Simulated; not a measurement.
# Mg_i (4-fold void) in MgH2 (P4_2/mnm), charge −1

Wanted: the geometry of Mg_i (4-fold void) at charge −1 in MgH2 (P4_2/mnm), and the states that it brings. We take a cell of 96 host atoms with 1 Mg put in.

Method: plane-wave PAW DFT, PBE and PBEsol; relaxation and single points of a defect supercell at fixed charge in a uniform background.

## 1. The starting structure

The cell holds 97 atoms: 33 Mg and 64 H. Its edges and angles: a = 10.858 Å, b = 10.858 Å, c = 12.774 Å, α = 54.0°, β = 54.0°, γ = 72.1°. It derives from MgH2 (space group P4_2/mnm). Nearest the centre at fractional (0.438, 0.688, 0.562): Mg97 at 0.00 Å, H44 at 1.80 Å, H93 at 1.80 Å, H42 at 1.80 Å, H83 at 1.80 Å, Mg85 at 2.38 Å, Mg40 at 2.38 Å, Mg26 at 2.38 Å. The cell carries charge −1.

Screening for the image-charge correction: ε∞ = (3.95, 3.95, 4.00), ε0 = (11.34, 11.34, 8.61), computed on the host (DFPT, PBE).

The cell's shortest repeat is 10.9 Å.

Spin is on, and the cell's moment is fixed at 1 μB.

## 2. Relaxation, PBE

Random displacements of about 0.05 Å break the site symmetry at the start, so that the relaxation can reach a distorted minimum if there is one. Forces are taken at the zone centre alone. The cell holds 1 electron more than the neutral one, with a uniform background that keeps it neutral on the whole. The electron count is odd, so at least one spin is unpaired; this run locks the moment at 1 μB.

File qm1_M1.relax/input.yaml:

```yaml
crystal:
  lattice:
    - [0.0, 9.03249264, 6.02609445]
    - [9.03249264, 0.0, 6.02609445]
    - [9.03249264, 9.03249264, 0.0]
  atoms:
    - { symbol: Mg, position: [0.125, 0.125, 0.125] }
    - { symbol: Mg, position: [0.375, 0.375, 0.375] }
[... 4 atom lines left out ...]
    - { symbol: H, position: [0.22282828, 0.02717172, 0.375] }
[... 6 atom lines left out ...]
    - { symbol: Mg, position: [0.375, 0.375, 0.875] }
[... 1 atom line left out ...]
    - { symbol: Mg, position: [0.25, 0.25, 0.75] }
[... 3 atom lines left out ...]
    - { symbol: H, position: [0.47282828, 0.27717172, 0.625] }
    - { symbol: H, position: [0.0, 0.0, 0.65217172] }
    - { symbol: H, position: [0.25, 0.25, 0.90217172] }
[... 1 atom line left out ...]
    - { symbol: H, position: [0.27717172, 0.47282828, 0.625] }
[... 1 atom line left out ...]
    - { symbol: Mg, position: [0.375, 0.875, 0.375] }
    - { symbol: Mg, position: [0.0, 0.5, 0.0] }
[... 4 atom lines left out ...]
    - { symbol: H, position: [0.47282828, 0.77717172, 0.125] }
[... 1 atom line left out ...]
    - { symbol: H, position: [0.25, 0.75, 0.40217172] }
[... 2 atom lines left out ...]
    - { symbol: Mg, position: [0.125, 0.625, 0.625] }
[... 2 atom lines left out ...]
    - { symbol: Mg, position: [0.25, 0.75, 0.75] }
    - { symbol: H, position: [0.0, 0.5, 0.84782828] }
    - { symbol: H, position: [0.25, 0.75, 0.59782828] }
    - { symbol: H, position: [0.22282828, 0.52717172, 0.875] }
    - { symbol: H, position: [0.47282828, 0.77717172, 0.625] }
[... 1 atom line left out ...]
    - { symbol: H, position: [0.25, 0.75, 0.90217172] }
    - { symbol: H, position: [0.02717172, 0.72282828, 0.875] }
    - { symbol: H, position: [0.27717172, 0.97282828, 0.625] }
    - { symbol: Mg, position: [0.625, 0.125, 0.125] }
[... 3 atom lines left out ...]
    - { symbol: H, position: [0.5, 0.0, 0.34782828] }
[... 1 atom line left out ...]
    - { symbol: H, position: [0.72282828, 0.02717172, 0.375] }
[... 1 atom line left out ...]
    - { symbol: H, position: [0.5, 0.0, 0.15217172] }
[... 5 atom lines left out ...]
    - { symbol: Mg, position: [0.5, 0.0, 0.5] }
[... 2 atom lines left out ...]
    - { symbol: H, position: [0.75, 0.25, 0.59782828] }
[... 2 atom lines left out ...]
    - { symbol: H, position: [0.5, 0.0, 0.65217172] }
[... 1 atom line left out ...]
    - { symbol: H, position: [0.52717172, 0.22282828, 0.875] }
    - { symbol: H, position: [0.77717172, 0.47282828, 0.625] }
[... 1 atom line left out ...]
    - { symbol: Mg, position: [0.875, 0.875, 0.375] }
[... 1 atom line left out ...]
    - { symbol: Mg, position: [0.75, 0.75, 0.25] }
    - { symbol: H, position: [0.5, 0.5, 0.34782828] }
    - { symbol: H, position: [0.75, 0.75, 0.09782828] }
    - { symbol: H, position: [0.72282828, 0.52717172, 0.375] }
[... 2 atom lines left out ...]
    - { symbol: H, position: [0.75, 0.75, 0.40217172] }
    - { symbol: H, position: [0.52717172, 0.72282828, 0.375] }
    - { symbol: H, position: [0.77717172, 0.97282828, 0.125] }
    - { symbol: Mg, position: [0.625, 0.625, 0.625] }
[... 1 atom line left out ...]
    - { symbol: Mg, position: [0.5, 0.5, 0.5] }
[... 1 atom line left out ...]
    - { symbol: H, position: [0.5, 0.5, 0.84782828] }
    - { symbol: H, position: [0.75, 0.75, 0.59782828] }
[... 1 atom line left out ...]
    - { symbol: H, position: [0.97282828, 0.77717172, 0.625] }
    - { symbol: H, position: [0.5, 0.5, 0.65217172] }
[... 1 atom line left out ...]
    - { symbol: H, position: [0.52717172, 0.72282828, 0.875] }
[... 1 atom line left out ...]
    - { symbol: Mg, position: [0.4375, 0.6875, 0.5625] }
  host:
    repeats: [2, 2, 2]
    atoms:
      - { symbol: Mg, position: [0.25, 0.25, 0.25] }
      - { symbol: Mg, position: [0.75, 0.75, 0.75] }
      # ... 10 more atoms of the perfect host
total_charge: -1
basis:
  ecutwfc: 420
  xc_grid: 2
hamiltonian:
  xc: pbe
kpoints:
  mp_grid: { grid: [1, 1, 1] }
magnetization:
  spin_polarized: true
  initial_magnetization: 1
  spin_locking: { lock_magnetization: hard }
scf:
  occupations: { method: fixed }
  max_iter: 60
output:
  forces: true
  charged_corrections:
    epsilon: [3.95, 3.95, 4.0]
    static_epsilon: [11.34, 11.34, 8.61]
    defect_position: [0.4375, 0.6875, 0.5625]
relax:
  f_tol: 0.02
  max_steps: 80
  random_displacement: { amplitude: 0.05, seed: 228 }
checkpoint:
  write: "../qm1_M1.relax.run"
  compress: false
  write_wavefunctions: true
  write_every: 100000
```

Run with:

```
> dft run input.yaml --threads 4 --pin off --max-ram 6594MiB --backend cpu --events-out ev --progress --plain --runs-dir out
```

Numbers of over 12 decimals in the logs are rounded to 6 here.

Log:

```text
[... repeated set-up lines and file paths are left out, and long positions are rounded to six places ...]
Engine: dft, aarch64-unknown-linux-gnu
Pseudopotentials: kind: paw
Pseudopotential: Mg, paw, valence charge 10, recommended cutoff 420 eV (normal), Mg.paw
Pseudopotential: H, paw, valence charge 1, recommended cutoff 420 eV (normal), H.paw
Functional definition: PBE
  parameter kappa = 0.804
  parameter beta = 0.066725
  exchange = pbe_x(kappa = kappa, mu = beta*pi^2/3)
  correlation = pbe_c(beta = beta)
Crystal: 97 atoms, lattice volume = 983.289 Å³
Basis set: ecut = 420 eV, 19225 PW (Γ), exchange–correlation on 150×150×180 points (8 copies of the dense FFT grid, shifted against one another)
Bands: 295, of which v1, the nominal top of the filled ones, is band 198 counted from 1 (197 counted from 0)
Symmetry: 1 space group operations
k-points: 1
Non-local potential: Mg, projectors of the file, l = 0: 3, l = 1: 2, l = 2: 1
Non-local potential: H, projectors of the file, l = 0: 2, l = 1: 1
PAW form: soft (Blöchl's): semilocal exchange-correlation on the pseudo side does not see the compensation charge
PAW one-centre angular grid: Mg, 110 points (default); XC on 64 Gauss nodes
PAW one-centre angular grid: H, 110 points (default); XC on 64 Gauss nodes
Initial density: superposition of atomic densities (chi_scale 0.1, normalization cell, long waves kept (reshape's long-wave potential 0.02 eV rms))
Starting moments: Σ|m| = 1 μB on 97 of 97 sites
Initial wavefunctions: pseudopotential atomic-orbital guess
Functional: x = pbe(κ = 0.804, μ = 0.219515), c = pbe(β = 0.066725)
SCF iter   1: F=—  HF=-64529.140179 eV  |F-HF|=—  |Δ(HF+E_count)|=         —  Δρ=4.23e-2 (↑4.20e-2 ↓4.23e-2)  dr2=6.29e1  dr2_m=1.15e-2  M=1.000 μB ∫|m|=1.010 μB  β_m=0.30  ethr=3.10e-3  ⟨swp⟩=5.0  Hψ=1638  notcnv=0  defer=188
preconditioner: auto → Resta (q_TF=auto, 2.344 Å⁻¹)  ε∞=2.4  [insulator: Δε(μ)=0.011 eV  Ē_g=11.557 eV  n_scr=208 (ndim 8)  ℏωp=13.6 eV  f_vac=0.000  ε∞_Penn≈2.4]
spin=Collinear: Resta preconditioning applied to the charge; magnetization (m = ρ↑ − ρ↓) channel mixes plain (no charge-response kernel on spin).
SCF iter   2: F=—  HF=-64516.797666 eV  |F-HF|=—  |Δ(HF+E_count)|=    1.23e1  Δρ=2.84e-2 (↑2.81e-2 ↓2.84e-2)  dr2=2.96e1  dr2_m=1.72e-2  M=1.000 μB ∫|m|=1.247 μB  β_m=0.61  ethr=3.10e-3  ⟨swp⟩=3.0  Hψ=748  notcnv=0  defer=187
SCF iter   3: F=—  HF=-64507.271224 eV  |F-HF|=—  |Δ(HF+E_count)|=    9.53e0  Δρ=4.99e-3 (↑4.99e-3 ↓4.68e-3)  dr2=3.37e0  dr2_m=7.09e-3  M=1.000 μB ∫|m|=1.775 μB  β_m=0.53  ethr=3.10e-3  ⟨swp⟩=3.0  Hψ=865  notcnv=0  defer=187
SCF iter   4: F=—  HF=-64506.630888 eV  |F-HF|=—  |Δ(HF+E_count)|=   6.40e-1  Δρ=3.34e-3 (↑3.34e-3 ↓3.19e-3)  dr2=8.46e-1  dr2_m=5.76e-3  M=1.000 μB ∫|m|=2.114 μB  β_m=0.76  ethr=8.54e-4  ⟨swp⟩=2.5  Hψ=577  notcnv=0  defer=190
SCF iter   5: F=—  HF=-64506.563187 eV  |F-HF|=—  |Δ(HF+E_count)|=   6.77e-2  Δρ=1.07e-3 (↑1.07e-3 ↓8.67e-4)  dr2=7.62e-2  dr2_m=2.28e-3  M=1.000 μB ∫|m|=2.301 μB  β_m=0.73  ethr=2.14e-4  ⟨swp⟩=4.5  Hψ=855  notcnv=0  defer=191
SCF iter   6: F=—  HF=-64506.566273 eV  |F-HF|=—  |Δ(HF+E_count)|=   3.09e-3  Δρ=5.54e-4 (↑3.78e-4 ↓5.54e-4)  dr2=1.28e-2  dr2_m=8.04e-4  M=1.000 μB ∫|m|=2.423 μB  β_m=0.74  ethr=1.93e-5  ⟨swp⟩=4.5  Hψ=653  notcnv=0  defer=191
SCF iter   7: F=—  HF=-64506.571052 eV  |F-HF|=—  |Δ(HF+E_count)|=   4.78e-3  Δρ=2.53e-4 (↑2.53e-4 ↓2.20e-4)  dr2=2.05e-3  dr2_m=3.16e-4  M=1.000 μB ∫|m|=2.450 μB  β_m=0.82  ethr=3.24e-6  ⟨swp⟩=4.0  Hψ=550  notcnv=0  defer=191
SCF iter   8: F=—  HF=-64506.573310 eV  |F-HF|=—  |Δ(HF+E_count)|=   2.26e-3  Δρ=1.77e-4 (↑1.77e-4 ↓1.39e-4)  dr2=7.05e-4  dr2_m=1.63e-4  M=1.000 μB ∫|m|=2.480 μB  β_m=0.91  ethr=5.18e-7  ⟨swp⟩=3.0  Hψ=926  notcnv=0  defer=191
SCF iter   9: F=—  HF=-64506.575176 eV  |F-HF|=—  |Δ(HF+E_count)|=   1.87e-3  Δρ=1.25e-4 (↑1.25e-4 ↓9.18e-5)  dr2=4.67e-4  dr2_m=7.65e-5  M=1.000 μB ∫|m|=2.508 μB  β_m=0.95  ethr=1.78e-7  ⟨swp⟩=4.0  Hψ=943  notcnv=0  defer=191
SCF iter  10: F=—  HF=-64506.576131 eV  |F-HF|=—  |Δ(HF+E_count)|=   9.55e-4  Δρ=4.67e-5 (↑4.67e-5 ↓4.65e-5)  dr2=1.44e-4  dr2_m=9.46e-6  M=1.000 μB ∫|m|=2.529 μB  β_m=0.98  ethr=1.18e-7  ⟨swp⟩=4.0  Hψ=944  notcnv=0  defer=191
SCF iter  11: F=—  HF=-64506.576190 eV  |F-HF|=—  |Δ(HF+E_count)|=   5.87e-5  Δρ=2.15e-5 (↑2.15e-5 ↓1.96e-5)  dr2=2.68e-5  dr2_m=2.27e-6  M=1.000 μB ∫|m|=2.527 μB  β_m=0.98  ethr=3.66e-8  ⟨swp⟩=3.0  Hψ=739  notcnv=0  defer=191
SCF iter  12: F=—  HF=-64506.576208 eV  |F-HF|=—  |Δ(HF+E_count)|=   1.79e-5  Δρ=8.31e-6 (↑7.54e-6 ↓8.31e-6)  dr2=2.90e-6  dr2_m=3.81e-7  M=1.000 μB ∫|m|=2.526 μB  β_m=0.96  ethr=2.53e-9  ⟨swp⟩=5.5  Hψ=1523  notcnv=0
SCF iter  13: F=—  HF=-64506.576211 eV  |F-HF|=—  |Δ(HF+E_count)|=   3.71e-6  Δρ=4.17e-6 (↑4.17e-6 ↓3.52e-6)  dr2=6.54e-7  dr2_m=9.43e-8  M=1.000 μB ∫|m|=2.526 μB  β_m=0.96  ethr=7.34e-10  ⟨swp⟩=5.0  Hψ=1457  notcnv=0
SCF iter  14: F=-64506.576212 eV  HF=-64506.576212 eV  |F-HF|=3.07e-8  |Δ(HF+E_count)|=   9.10e-7  Δρ=1.96e-6 (↑1.18e-6 ↓1.96e-6)  dr2=9.64e-8  dr2_m=1.55e-8  M=1.000 μB ∫|m|=2.526 μB  ethr=1.65e-10  ⟨swp⟩=4.0  Hψ=1391  notcnv=0
SCF 1 converged in 14 iterations: F = -64506.576212 eV  dr2 = 9.64e-8
  greatest PAW one-centre occupation: 1.000 electrons in one spin orbital (limit 2), on the Mg atom at site 96 (counted from 0), in its partial waves of l = 1
relax step   1: F+E_penalty+E_count = -64506.57621225 eV  Δ(F+E_penalty+E_count) = +0.000e0 eV  max|allowed force component| = 3.261e0 eV/Å  Δτ_max = 0.0000 Å  (14 SCF iters, dr2 threshold 1.00e-5 eV, accepted)
[... the SCF cycles and remarks between the steps are left out from here to the last step ...]
relax step   2: F+E_penalty+E_count = -64508.81157745 eV  Δ(F+E_penalty+E_count) = -2.235e0 eV  max|allowed force component| = 1.432e0 eV/Å  Δτ_max = 0.1958 Å  (9 SCF iters, dr2 threshold 1.00e-4 eV, accepted)
relax step   3: F+E_penalty+E_count = -64509.45745278 eV  Δ(F+E_penalty+E_count) = -6.459e-1 eV  max|allowed force component| = 2.508e-1 eV/Å  Δτ_max = 0.1983 Å  (8 SCF iters, dr2 threshold 1.00e-4 eV, accepted)
relax step   4: F+E_penalty+E_count = -64509.57866204 eV  Δ(F+E_penalty+E_count) = -1.212e-1 eV  max|allowed force component| = 2.680e-1 eV/Å  Δτ_max = 0.2000 Å  (9 SCF iters, dr2 threshold 3.93e-6 eV, accepted)
relax step   5: F+E_penalty+E_count = -64509.67318236 eV  Δ(F+E_penalty+E_count) = -9.452e-2 eV  max|allowed force component| = 2.424e-1 eV/Å  Δτ_max = 0.2000 Å  (8 SCF iters, dr2 threshold 4.49e-6 eV, accepted)
relax step   6: F+E_penalty+E_count = -64509.73169137 eV  Δ(F+E_penalty+E_count) = -5.851e-2 eV  max|allowed force component| = 9.760e-2 eV/Å  Δτ_max = 0.1931 Å  (6 SCF iters, dr2 threshold 4.80e-5 eV, accepted)
relax step   7: F+E_penalty+E_count = -64509.75582634 eV  Δ(F+E_penalty+E_count) = -2.413e-2 eV  max|allowed force component| = 4.255e-2 eV/Å  Δτ_max = 0.0889 Å  (8 SCF iters, dr2 threshold 1.54e-6 eV, accepted)
SCF iter   1: F=—  HF=-64509.758532 eV  |F-HF|=—  |Δ(HF+E_count)|=         —  Δρ=4.32e-4 (↑4.32e-4 ↓4.31e-4)  dr2=4.56e-3  dr2_m=1.32e-5  M=1.000 μB ∫|m|=1.169 μB  β_m=0.30  ethr=9.91e-6  ⟨swp⟩=6.0  Hψ=875  notcnv=0  defer=191
SCF iter   2: F=—  HF=-64509.758151 eV  |F-HF|=—  |Δ(HF+E_count)|=   3.81e-4  Δρ=3.09e-4 (↑3.06e-4 ↓3.09e-4)  dr2=2.39e-3  dr2_m=9.06e-6  M=1.000 μB ∫|m|=1.169 μB  β_m=0.65  ethr=1.15e-6  ⟨swp⟩=1.0  Hψ=606  notcnv=0  defer=191
SCF iter   3: F=—  HF=-64509.757814 eV  |F-HF|=—  |Δ(HF+E_count)|=   3.37e-4  Δρ=3.35e-5 (↑2.04e-5 ↓3.35e-5)  dr2=2.29e-5  dr2_m=1.50e-6  M=1.000 μB ∫|m|=1.171 μB  β_m=0.82  ethr=6.05e-7  ⟨swp⟩=2.0  Hψ=721  notcnv=0  defer=191
SCF iter   4: F=—  HF=-64509.758174 eV  |F-HF|=—  |Δ(HF+E_count)|=   3.59e-4  Δρ=1.89e-5 (↑4.32e-6 ↓1.89e-5)  dr2=6.82e-6  dr2_m=6.85e-7  M=1.000 μB ∫|m|=1.171 μB  β_m=0.91  ethr=5.80e-9  ⟨swp⟩=2.0  Hψ=534  notcnv=0  defer=187
SCF iter   5: F=—  HF=-64509.758184 eV  |F-HF|=—  |Δ(HF+E_count)|=   1.01e-5  Δρ=8.80e-6 (↑1.93e-6 ↓8.80e-6)  dr2=1.42e-6  dr2_m=1.50e-7  M=1.000 μB ∫|m|=1.172 μB  β_m=0.96  ethr=1.73e-9  ⟨swp⟩=2.5  Hψ=715  notcnv=0  defer=187
SCF iter   6: F=—  HF=-64509.758187 eV  |F-HF|=—  |Δ(HF+E_count)|=   2.72e-6  Δρ=2.16e-6 (↑1.30e-6 ↓2.16e-6)  dr2=1.74e-7  dr2_m=6.37e-9  M=1.000 μB ∫|m|=1.173 μB  β_m=0.95  ethr=3.60e-10  ⟨swp⟩=2.5  Hψ=795  notcnv=0  defer=187
SCF iter   7: F=-64509.758187 eV  HF=-64509.758187 eV  |F-HF|=1.46e-9  |Δ(HF+E_count)|=   9.28e-8  Δρ=5.10e-7 (↑3.61e-7 ↓5.10e-7)  dr2=1.07e-8  dr2_m=2.94e-10  M=1.000 μB ∫|m|=1.173 μB  ethr=2.53e-11  ⟨swp⟩=4.0  Hψ=1518  notcnv=0
SCF 8 converged in 7 iterations: F = -64509.758187 eV  dr2 = 1.07e-8
relax step   8: F+E_penalty+E_count = -64509.75818667 eV  Δ(F+E_penalty+E_count) = -2.360e-3 eV  max|allowed force component| = 8.138e-3 eV/Å  Δτ_max = 0.0240 Å  (7 SCF iters, accepted)
NSCF: frozen V_eff on 1 k-points
the band table was solved once a step of the walk had ended and its energy, with any forces and stress, was formed, with the checks that follow a solve (2645 applications of the Hamiltonian). They found nothing against the state; [...]
SCF converged after 7 iterations
Stability checked in part: among states of this total moment the steps that led to this state did not find it unstable. No probe was made; neither looks for a lower state of another moment (fixed_total_moment; see scf.lower_state_search)
Magnetization: 1.0000 μB (198.0000 up, 197.0000 down)
Absolute magnetization: 1.1730 μB (∫|ρ↑−ρ↓|, with the PAW one-centre terms)
Spin contamination: 0.0010 ħ² per cell (⟨S²⟩ above its minimum at these occupations)
Per-site moments (μB) at R_I (Å): [(0.000786946, 0.794344), (0.000807737, 0.787071), (0.00699062, 0.796615), [... 94 left out ...]
Free energy (F): -64509.758187 eV
Harris-Foulkes:  -64509.758187 eV  (|F-HF|=1.46e-9)
Internal energy: -64509.758187 eV  (E = F + TS)
E sigma→0 (E₀):  -64509.758187 eV
Fermi energy:    5.679881 (↑ 5.674203, ↓ 5.679881) eV
--- Per-component energies (eV) ---
  E_band       = -12307.058781
  E_kinetic    = 3415.772194
  E_local      = -56719.239752  (includes V_loc(G=0)·N_el)
  E_nonlocal   = 3239.110707
  E_hartree    = 20362.561972
  E_xc         = -1560.417292
  E_vxc        = -2014.690065  (∫ρ·V_xc dr)
  E_paw        = -9676.542554  (= ΣΔE_a)
  E_vpaw       = -953.055523  (= ΣTr[D̂ρ^β])
  E_aug_tail   = -0.081919  (compensation charges beyond the density's cutoff)
  E_ewald      = -23570.921542
  E_smearing   = -0.000000  (= −TS)
  E_closure    = 0.000000  (closes the sum)
  E_deformation_potential = -10.196650  (in the stress; not in F)
  Σ components = -64509.758187   (vs F -64509.758187, Δ=0.00e0)
--- Forces (eV/Å), atoms counted from 1 ---
  atom   1  Mg     0.00083624    -0.00098542    -0.00196887
  atom   2  Mg    -0.00045823    -0.00087756    -0.00361882
  [... 23 atoms left out ...]
  atom  26  Mg     0.00138926     0.00297588    -0.00493478
  [... 13 atoms left out ...]
  atom  40  Mg     0.00060593    -0.00077417    -0.00306724
  [... 1 atom left out ...]
  atom  42  H     -0.00405563    -0.00461480     0.00582093
  atom  43  H      0.00002929    -0.00096463     0.00495335
  atom  44  H     -0.00440785    -0.00250450    -0.00277431
  [... 38 atoms left out ...]
  atom  83  H      0.00452458     0.00247990    -0.00255789
  [... 1 atom left out ...]
  atom  85  Mg    -0.00140557    -0.00364473    -0.00358729
  [... 1 atom left out ...]
  atom  87  Mg    -0.00018938     0.00008029    -0.00379968
  [... 5 atoms left out ...]
  atom  93  H      0.00494119     0.00519852     0.00469764
  [... 3 atoms left out ...]
  atom  97  Mg    -0.00078142     0.00081560    -0.00294999
  max |Σ_I F_I| component: 1.98e-4 eV/Å
--- Charged-cell corrections in eV (Makov–Payne, q = -1.000 e, ε = [11.340, 11.340, 8.610]) ---
  F (periodic)     = -64509.758187  (uncorrected; the corrections below are reported, never added to it)
  E_corr1          = +0.202141  (monopole, q²α_M/2ε̄L, of the cell on which ε is isotropic)
  F Makov-Payne    = -64509.556046  (F + E_corr1; no measured alignment; for a localised charge, not one spread in a band: unchecked)
  no potential alignment in this run, which stands beside a crystal: run the host's input off dft write-host-input, and read the two finished runs by dft place-levels (neither reads a slab, a wire or a sheet, whose cell leaves a vacuum)
--- Band table (eV) ---
  k-point 0 ↑: bands = ["-71.7387", "-71.7377", "-71.6482", "-71.6367", [... 287 left out ...] "12.9148", "12.9548", "12.9707", "12.9738"]
  k-point 0 ↓: bands = ["-71.7369", "-71.7358", "-71.6469", "-71.6254", [... 287 left out ...] "12.9451", "12.9843", "13.0151", "13.0233"]
--- Relaxed structure (8 steps of the walk, 8 accepted, 0 SCFs on fresh bases) ---
  F+E_penalty+E_count = -64509.75818667 eV   max|allowed force component| = 8.138e-3 eV/Å
  atoms:
    - { symbol: Mg, position: [0.123594, 0.125944, 0.126811] }
    - { symbol: Mg, position: [0.371868, 0.374896, 0.373115] }
    [... 23 atoms left out ...]
    - { symbol: Mg, position: [0.357762, 0.892878, 0.337910] }
    [... 13 atoms left out ...]
    - { symbol: Mg, position: [0.231715, 0.755596, 0.767537] }
    [... 1 atom left out ...]
    - { symbol: H, position: [0.274898, 0.749751, 0.588345] }
    - { symbol: H, position: [0.221800, 0.529857, 0.873577] }
    - { symbol: H, position: [0.473046, 0.775487, 0.642833] }
    [... 38 atoms left out ...]
    - { symbol: H, position: [0.526503, 0.722004, 0.358859] }
    [... 1 atom left out ...]
    - { symbol: Mg, position: [0.643935, 0.606720, 0.661456] }
    [... 1 atom left out ...]
    - { symbol: Mg, position: [0.506719, 0.480643, 0.495449] }
    [... 5 atoms left out ...]
    - { symbol: H, position: [0.500879, 0.523964, 0.637185] }
    [... 3 atoms left out ...]
    - { symbol: Mg, position: [0.498217, 0.747339, 0.502304] }
```

Wall time 95 s (4 threads of Arm Neoverse V2, shared host); peak memory 1.9 GiB; 6.2 min of CPU time.

Relaxation path:

| step | energy less that of the first step (eV) | largest force component (eV/Å) |
| --- | --- | --- |
| 1 | 0.0000 | 3.2606 |
| 2 | -2.2354 | 1.4320 |
| 3 | -2.8812 | 0.2508 |
| 4 | -3.0024 | 0.2680 |
| 5 | -3.0970 | 0.2424 |
| 6 | -3.1555 | 0.0976 |
| 7 | -3.1796 | 0.0425 |
| 8 | -3.1820 | 0.0081 |

The atoms that moved most (Å, from the sites as typed, ahead of the random displacement, the mean shift of all atoms taken out):

| atom | dx | dy | dz | length |
| --- | --- | --- | --- | --- |
| Mg97 | 0.000 | -0.002 | 0.726 | 0.726 |
| Mg26 | -0.170 | -0.497 | 0.003 | 0.525 |
| Mg85 | 0.168 | 0.494 | 0.003 | 0.522 |
| H82 | 0.102 | -0.122 | -0.193 | 0.251 |
| H53 | -0.102 | 0.121 | -0.193 | 0.250 |
| Mg40 | 0.213 | -0.013 | -0.077 | 0.226 |
| Mg87 | -0.212 | 0.013 | -0.077 | 0.226 |
| H83 | -0.150 | -0.158 | -0.009 | 0.218 |

The largest force component ends at 0.0081 eV/Å, within the tolerance of 0.02 eV/Å. The energy fell by 3.18 eV, counted from the randomly displaced start.

Neighbours of Mg97 at the end:

| atom | distance (Å) |
| --- | --- |
| H83 | 1.846 |
| H44 | 1.846 |
| H42 | 1.987 |
| H93 | 1.988 |
| H53 | 1.994 |
| H82 | 1.995 |
| Mg26 | 2.759 |
| Mg85 | 2.759 |

(Continued in part 2 of 2.)

[Logs are printed without paths, hosts, clocks, repeated set-up lines and the standing remarks that a program may print on its own settings, such as how far it seeks lower states.]

[Hosts, paths, dates, database ids (printed as entryN), source tags and the programs' standing remarks are cut or masked in the printed files.]

[A defect's name tells the site on which it was built; relaxed atoms can leave that site.]

[For some hosts the program warned that the k-mesh of the response run may be too coarse for force constants and the static dielectric constant; such warnings are not shown here.]
